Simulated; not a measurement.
# H6PbCBr3N (Pm): a many-body input that goes wrong, and its mend

What is wrong with this input for H6PbCBr3N (Pm)?

Calculated with an electronic-structure code; G0W0 on r2SCAN, plane waves, PAW.

### Step 1. Set-up

Symmetry: Pm, No. 6, monoclinic system. The conventional cell has a = 6.039 Å, b = 6.060 Å, c = 6.128 Å, α = 90.00°, β = 90.07°, γ = 90.00°. H has 1 N at 1.04 Å nearest. Nearest to H lie 1 N at 1.04 Å. Nearest to H lie 1 C at 1.09 Å. Nearest to H lie 1 C at 1.10 Å. Pb has 6 Br at 2.98 to 3.11 Å nearest. Nearest to C lie 3 H at 1.09 to 1.10 Å and 1 N at 1.49 Å. Farther neighbours and most contacts between anions are not listed.

Structure file:

```cif
data_structure
_symmetry_space_group_name_H-M 'P 1'
_symmetry_Int_Tables_number 1
_cell_length_a 6.0385
_cell_length_b 6.0597
_cell_length_c 6.1282
_cell_angle_alpha 90.000
_cell_angle_beta 90.072
_cell_angle_gamma 90.000
_cell_volume 224.24
loop_
_atom_site_label
_atom_site_type_symbol
_atom_site_fract_x
_atom_site_fract_y
_atom_site_fract_z
_atom_site_occupancy
H1 H 0.21826 0.86210 0.96819 1
H2 H 0.17779 0.00000 0.19864 1
H3 H 0.82510 0.85194 0.06162 1
H4 H 0.86934 0.00000 0.81171 1
H5 H 0.82510 0.14806 0.06162 1
H6 H 0.21826 0.13790 0.96819 1
Pb7 Pb 0.47527 0.50000 0.47799 1
C8 C 0.89731 0.00000 0.98852 1
Br9 Br 0.43003 0.50000 0.97275 1
Br10 Br 0.43485 0.00000 0.51271 1
Br11 Br 0.96654 0.50000 0.44074 1
N12 N 0.14061 0.00000 0.03247 1
```

The cell and positions are those that the Materials Project relaxed with its own functionals (PBE, PBE+U or r2SCAN), kept fixed. Spin-orbit coupling is left out unless a step names it. The default PAW set here is soft_2. Its files were made with PBE.

### Step 2. First try

File input.yaml:

```yaml
crystal:
  lattice:
    - [6.038531, 0.0, 0.0]
    - [0.0, 6.05968, 0.0]
    - [-0.007679, 0.0, 6.128174]
  atoms:
    - { symbol: H, position: [0.218258, 0.862101, 0.96819] }
    - { symbol: H, position: [0.177786, 0.0, 0.198636] }
    - { symbol: H, position: [0.825095, 0.851944, 0.061619] }
    - { symbol: H, position: [0.869341, 0.0, 0.811715] }
    - { symbol: H, position: [0.825095, 0.148056, 0.061619] }
    - { symbol: H, position: [0.218258, 0.137899, 0.96819] }
    - { symbol: Pb, position: [0.475266, 0.5, 0.477994] }
    - { symbol: C, position: [0.897311, 0.0, 0.98852] }
    - { symbol: Br, position: [0.430028, 0.5, 0.972748] }
    - { symbol: Br, position: [0.434852, 0.0, 0.512708] }
    - { symbol: Br, position: [0.966538, 0.5, 0.440736] }
    - { symbol: "N", position: [0.140606, 0.0, 0.032465] }
kpoints:
  mp_grid: { grid: [2, 2, 2] }
hamiltonian:
  xc: r2scan
scf:
  occupations: { method: fixed }
gw:
  n_empty_bands: 364
  ecut_chi: 10
  qp_bands: [v4, c4]
  qp_kpoints: band_edges
  screening: { model: contour_deformation }
```

On the command line:

```console
> dft run input.yaml --threads 3 --pin off --max-ram 92160MiB --backend cuda --events-out ev --progress --plain --runs-dir out --devices 1 --max-vram 13GiB
```

Numbers of over 12 decimals in the logs are rounded to 6 here.

Output:

```text
GPUs: using 1 of 1 available (devices: 1).
Engine: dft, x86_64-unknown-linux-gnu
Pseudopotentials: kind: paw
Pseudopotential: H, paw, valence charge 1, recommended cutoff 500 eV (meta_gga), H.paw
Pseudopotential: Pb, paw, valence charge 14, recommended cutoff 500 eV (meta_gga), Pb.paw
Pseudopotential: C, paw, valence charge 4, recommended cutoff 500 eV (meta_gga), C.paw
Pseudopotential: Br, paw, valence charge 7, recommended cutoff 500 eV (meta_gga), Br.paw
Pseudopotential: N, paw, valence charge 5, recommended cutoff 500 eV (meta_gga), N.paw
Functional definition: r2SCAN
  parameter k0 = 0.174
  parameter k1 = 0.065
  parameter a1 = 4.9479
  exchange = r2scan_x(k0 = k0, k1 = k1, a1 = a1)
  correlation = r2scan_c
device memory: the entry about to start is reckoned to put 3.0 GiB on a device that reports 56.6 GiB free (of which the cap on the GPU budget leaves the run 13.0 GiB)
GPU FFT provider: cuFFT
GPU libraries: cuBLAS 13.8.2, cuFFT 12.4.0, cuSOLVER 12.3.4
Crystal: 12 atoms, lattice volume = 224.239 Å³
Basis set: ecut = 500 eV, 5671 PW (Γ), exchange–correlation on 180×180×180 points (64 copies of the dense FFT grid, shifted against one another)
Bands: 37, of which v1, the nominal top of the filled ones, is band 25 counted from 1 (24 counted from 0)
Symmetry: 2 space group operations
Space group: Pm (ITA 6), of the structure as read, at distance tolerance 6.1e-5 Å
k-points: 8
Non-local potential: H, projectors of the file, l = 0: 2, l = 1: 1
Non-local potential: Pb, projectors of the file, l = 0: 2, l = 1: 2, l = 2: 2, l = 3: 2
Non-local potential: C, projectors of the file, l = 0: 2, l = 1: 2, l = 2: 1
Non-local potential: Br, projectors of the file, l = 0: 2, l = 1: 2, l = 2: 2
Non-local potential: N, projectors of the file, l = 0: 2, l = 1: 2, l = 2: 1
PAW form: soft (Blöchl's): semilocal exchange-correlation on the pseudo side does not see the compensation charge
PAW frozen core: Pb, regenerated for the run's functional (the file was generated under x = pbe(κ = 0.804, μ = 0.219515), c = pbe(β = 0.066725))
PAW frozen core: C, regenerated for the run's functional (the file was generated under x = pbe(κ = 0.804, μ = 0.219515), c = pbe(β = 0.066725))
PAW frozen core: Br, regenerated for the run's functional (the file was generated under x = pbe(κ = 0.804, μ = 0.219515), c = pbe(β = 0.066725))
PAW frozen core: N, regenerated for the run's functional (the file was generated under x = pbe(κ = 0.804, μ = 0.219515), c = pbe(β = 0.066725))
PAW one-centre angular grid: H, 302 points (default); XC on 160 Gauss nodes
PAW one-centre angular grid: Pb, 590 points (default); XC on 160 Gauss nodes
PAW one-centre angular grid: C, 302 points (default); XC on 239 of its mesh's 2573 points in the sphere
PAW one-centre angular grid: Br, 302 points (default); XC on 160 Gauss nodes
PAW one-centre angular grid: N, 302 points (default); XC on 160 Gauss nodes
Initial density: superposition of atomic densities (neutral atoms: chi_scale 0, normalization atom), corrected by the library's trained network
Initial wavefunctions: pseudopotential atomic-orbital guess
GPU buffer pool allocated for 91125 grid points (all kernels)
GPU transforms: local potential and band sums: pruned to the plane-wave sphere, on 45×45×45
Functional: x = r2scan, c = r2scan; τ floored in thin density (d = 2e-4 eV/Å³)
SCF iter   1: F=—  HF=-21038.150915 eV  |F-HF|=—  |Δ(HF+E_count)|=         —  Δρ=5.47e-3  dr2=1.01e-1  dr2_τ=4.48e-1  ethr=1.77e-3  ⟨swp⟩=5.1  Hψ=1204  notcnv=0  defer=73
preconditioner: auto → Resta (q_TF=auto, 2.125 Å⁻¹)  ε∞=2.3  [insulator: Δε(μ)=2.513 eV  Ē_g=15.005 eV  n_scr=32 (ndim 8)  ℏωp=17.2 eV  f_vac=0.110  ε∞_Penn≈2.3]
SCF iter   2: F=—  HF=-21037.954875 eV  |F-HF|=—  |Δ(HF+E_count)|=   1.96e-1  Δρ=2.68e-3  dr2=2.05e-2  dr2_τ=7.72e-4  ethr=2.03e-4  ⟨swp⟩=2.5  Hψ=513  notcnv=0  defer=76
[...]
device memory: the entry about to start is reckoned to put 3.8 GiB on a device that reports 63.9 GiB free (of which the cap on the GPU budget leaves the run 13.0 GiB)
NSCF: frozen V_eff on 8 k-points
[...]
device memory: the entry about to start is reckoned to put 3.5 GiB on a device that reports 64.7 GiB free (of which the cap on the GPU budget leaves the run 13.0 GiB)
NSCF: frozen V_eff on 8 k-points
G₀W₀ screening: q 1/8
[... further progress lines ...]
device memory: the entry about to start is reckoned to put 0.8 GiB on a device that reports 69.9 GiB free (of which the cap on the GPU budget leaves the run 13.0 GiB)
NSCF: frozen V_eff on 1 k-points
device memory: the entry about to start is reckoned to put 0.8 GiB on a device that reports 70.4 GiB free (of which the cap on the GPU budget leaves the run 13.0 GiB)
NSCF: frozen V_eff on 1 k-points
SCF converged after 8 iterations
Free energy (F): -21037.951761 eV
Harris-Foulkes:  -21037.951761 eV  (|F-HF|=9.92e-9)
Internal energy: -21037.951761 eV  (E = F + TS)
E sigma→0 (E₀):  -21037.951761 eV
Fermi energy:    1.317335 eV
--- Per-component energies (eV) ---
  E_band       = -374.120857
  E_kinetic    = 991.790633
  E_local      = -3158.844380  (includes V_loc(G=0)·N_el)
  E_nonlocal   = 642.442990
  E_hartree    = 1111.688000
  E_xc         = -1121.065244
  E_vxc        = -715.099622  (∫ρ·V_xc dr)
  E_paw        = -17473.681269  (= ΣΔE_a)
  E_vpaw       = -399.414291  (= ΣTr[D̂ρ^β])
  E_aug_tail   = -0.002800  (compensation charges beyond the density's cutoff)
  E_vtau       = 41.630208  (kinetic-family band-sum trace: ∫τ·v_τ [+ j·A + Jᵃ·Aᵃ] dr)
  E_ewald      = -2030.716275
  E_core_change = 0.436583  (= ΣΔE_core)
  E_smearing   = -0.000000  (= −TS)
  E_closure    = -0.000000  (closes the sum)
  Σ components = -21037.951761   (vs F -21037.951761, Δ=0.00e0)
--- Band table (eV; the first three rows and the last of 8) ---
  k-point 0: bands = [... 21 lower, -0.2226, -0.1160, 0.1933, 0.2134, 5.8321, 6.9206, 7.0236, 7.5237, ... 8 higher]
  k-point 1: bands = [... 21 lower, -0.1103, -0.0638, 0.1830, 0.2599, 4.4703, 6.8545, 7.0180, 7.2330, ... 8 higher]
  k-point 2: bands = [... 21 lower, -0.0996, -0.0113, 0.1777, 0.2646, 4.5566, 6.6283, 7.1906, 7.2544, ... 8 higher]
  k-point 7: bands = [... 21 lower, -0.0217, 0.4163, 0.4179, 1.3173, 3.7369, 3.7567, 3.9744, 7.0654, ... 8 higher]
--- G₀W₀: contour deformation, 6 samples at zero and on the imaginary axis and 1 off it, 8 q-points, 364 empty bands' worth ---
  eigenvalues of the whole cell's RPA ε∞ on this k-mesh (on a slab, of 1 + 4πα/V) = 5.6341, 5.9456, 6.5998; static W/v taken at q = 0 is 0.165025
  gw.qp_kpoints: band_edges: 8 of 8 stored k-points solved, in 1 pass; an edge of the gap read off the rows below is read off those points alone
    ik  band        ε_KS         Σx   Σc(E_QP)       V_xc       Z   E_QP_lin       E_QP  E_QP is
     0    22     -0.2226   -19.0598     3.0047   -15.4921  0.7881    -0.7936    -0.7856  root
     0    23     -0.1160   -19.1095     2.9521   -15.6245  0.7887    -0.6562    -0.6490  root
     0    24      0.1933   -19.0750     2.9831   -15.5395  0.7850    -0.3672    -0.3592  root
     0    25      0.2134   -19.0781     2.9740   -15.5554  0.7851    -0.3432    -0.3353  root
     0    26      5.8321    -4.0799    -3.2534    -7.7703  0.8223     6.2727     6.2691  root
     0    27      6.9206    -8.3073    -3.4363   -12.6531  0.7900     7.8604     7.8301  root
     0    28      7.0236    -7.8590    -3.4357   -12.1899  0.7925     7.9474     7.9188  root
     0    29      7.5237    -4.0557    -3.3086    -7.8044  0.8126     7.9681     7.9639  root
     1    22     -0.1103   -18.7879     2.9144   -15.3490  0.7839    -0.6421    -0.6347  root
     1    23     -0.0638   -19.2756     2.9690   -15.7634  0.7897    -0.6145    -0.6071  root
     1    24      0.1830   -19.0299     2.9790   -15.4981  0.7849    -0.3779    -0.3698  root
     1    25      0.2599   -19.4271     2.6299   -16.4788  0.7963    -0.0608    -0.0585  root
     1    26      4.4703    -8.5449    -3.0650   -12.5557  0.8039     5.4376     5.4161  root
     1    27      6.8545    -8.9045    -3.4036   -13.2855  0.7840     7.8602     7.8318  root
[...]
7    25      1.3173   -19.5351     2.1451   -17.3990  0.8086     1.3264     1.3264  root
     7    26      3.7369    -7.5029    -2.9932   -11.3304  0.8101     4.5859     4.5712  root
     7    27      3.7567    -7.4702    -2.9990   -11.3121  0.8104     4.6146     4.5995  root
     7    28      3.9744    -7.6829    -2.9781   -11.5160  0.8104     4.8450     4.8294  root
     7    29      7.0654    -4.0096    -3.3519    -8.0346  0.8208     7.7474     7.7384  root
```

The job ended after 22 s (1 × NVIDIA H100 80GB HBM3 (shared by 6 runs) with 3 threads of AMD EPYC 7R13 (Zen 3), shared host; peak memory 1.8 GiB; 23 s of CPU time).

In the SCF lines HF is the Harris–Foulkes energy and dr2 the Hartree energy of the density residual, in eV; the loop may stop once dr2 is under the threshold and the program's other checks hold. Hψ counts applications of the Hamiltonian.

Q: What is the fault?

The run ended normally, though the input holds a fault or crude settings.

The fault: screening cutoff of 10 eV. Nearly all local fields and short-range correlation are left out.

It printed a gap of 3.24 eV, which is an artefact of the settings.

### Step 3. A better input

Now the one-shot GW correction: screening in the RPA, then the self-energy of the levels asked for.

Changes to input.yaml since step 2:

```diff
@@ -25,4 +25,4 @@
 gw:
-  n_empty_bands: 364
-  ecut_chi: 10
+  n_empty_bands: 434
+  ecut_chi: 90
   qp_bands: [v4, c4]
```

Output:

```text
GPUs: using 1 of 1 available (devices: 1).
[...]
GPU FFT provider: cuFFT
GPU libraries: cuBLAS 13.8.2, cuFFT 12.4.0, cuSOLVER 12.3.4
Crystal: 12 atoms, lattice volume = 224.239 Å³
Basis set: ecut = 500 eV, 5671 PW (Γ), exchange–correlation on 180×180×180 points (64 copies of the dense FFT grid, shifted against one another)
Bands: 37, of which v1, the nominal top of the filled ones, is band 25 counted from 1 (24 counted from 0)
[... 1 set-up line as in the run before ...]
[...]
k-points: 8
[...]
GPU buffer pool allocated for 91125 grid points (all kernels)
[...]
SCF iter   1: F=—  HF=-21038.150915 eV  |F-HF|=—  |Δ(HF+E_count)|=         —  Δρ=5.47e-3  dr2=1.01e-1  dr2_τ=4.48e-1  ethr=1.77e-3  ⟨swp⟩=5.1  Hψ=1204  notcnv=0  defer=73
[...]
0    22     -0.2226   -19.0598     2.7582   -15.4921  0.7464    -1.0507    -1.0321  root
     0    23     -0.1160   -19.1095     2.7073   -15.6245  0.7462    -0.9109    -0.8938  root
     0    24      0.1933   -19.0750     2.7500   -15.5395  0.7421    -0.6106    -0.5923  root
     0    25      0.2134   -19.0781     2.7451   -15.5554  0.7417    -0.5823    -0.5642  root
     0    26      5.8321    -4.0799    -3.3700    -7.7703  0.8136     6.1544     6.1525  root
     0    27      6.9206    -8.3073    -3.8645   -12.6531  0.7600     7.4106     7.4019  root
     0    28      7.0236    -7.8590    -3.8572   -12.1899  0.7649     7.5062     7.4973  root
     0    29      7.5237    -4.0557    -3.4395    -7.8044  0.8006     7.8351     7.8329  root
[...]
7    26      3.7369    -7.5029    -3.4199   -11.3304  0.7882     4.1479     4.1445  root
     7    27      3.7567    -7.4702    -3.4284   -11.3121  0.7889     4.1736     4.1701  root
     7    28      3.9744    -7.6829    -3.4141   -11.5160  0.7886     4.3970     4.3935  root
     7    29      7.0654    -4.0096    -3.5557    -8.0346  0.8090     7.5390     7.5346  root
[key lines of the parts left out:]
SCF converged after 8 iterations
Free energy (F): -21037.951761 eV
Fermi energy:    1.317335 eV
```

The job ended after 19 s (1 × NVIDIA H100 80GB HBM3 (shared by 6 runs) with 3 threads; peak memory 1.9 GiB; 31 s of CPU time).

This step gave:

```
bands summed                                 : 459
RPA ε∞ on this mesh (eigenvalues)            : 4.974, 5.265, 5.900
plane waves in the screening matrix          : 457
q-points in the mesh                         : 8
G0W0 gap on the mesh                         : 3.374 eV
k of the valence top                         : -0.5, -0.5, -0.5
k of the conduction bottom                   : -0.5, -0.5, -0.5
starting gap on the mesh                     : 2.420 eV
Z at the valence top                         : 0.7700
Z at the conduction bottom                   : 0.7882
least direct G0W0 gap on the computed points : 3.374 eV
```

The gap on the mesh goes from 2.42 eV to 3.37 eV, a correction of +0.95 eV. Between the two edge states, bare exchange in place of the xc potential would open the gap by 5.96 eV, and correlation takes back 5.01 eV.

### Step 4. Results

```yaml
first_try: converged after 22 s
better_run: G0W0 gap on the mesh 3.37 eV (2×2×2 mesh, 434 empty bands, screening to 90 eV)
```

In words: The second run differs in: empty bands and screening cutoff (eV). Bands and cutoff are finite, so the gap is not at the basis limit. The miss can reach some tenths of an eV and take either sign; the mesh is an error of its own. The 2×2×2 mesh is coarse for this cell (its supercell is 12 Å along the shortest edge). The RPA ε∞ on it, from the r2SCAN start, is 4.97, 5.27 and 5.90; such meshes misread the long-range screening, most where the gap is narrow. Where an edge is built on 6p states of lead, bismuth or thallium, scalar-relativistic gaps usually stand too wide, by a few tenths to over one eV. The many-body steps are scalar-relativistic: spin-orbit coupling is not in them.

[Paths, hosts, dates, memory and timing lines, banners, echoed tables and standing remarks are left out of the program output.]

[Logs are printed without paths, hosts, clocks, repeated set-up lines and the standing remarks that a program may print on its own settings, such as how far it seeks lower states.]

[Runs of the session that timed out or met a known fault of the program may be left out.]

[Cells called generated may have been cut or substituted from an entry of the Crystallography Open Database or the Materials Project.]

[Hosts, paths, dates, database ids (printed as entryN), source tags and the programs' standing remarks are cut or masked in the printed files.]
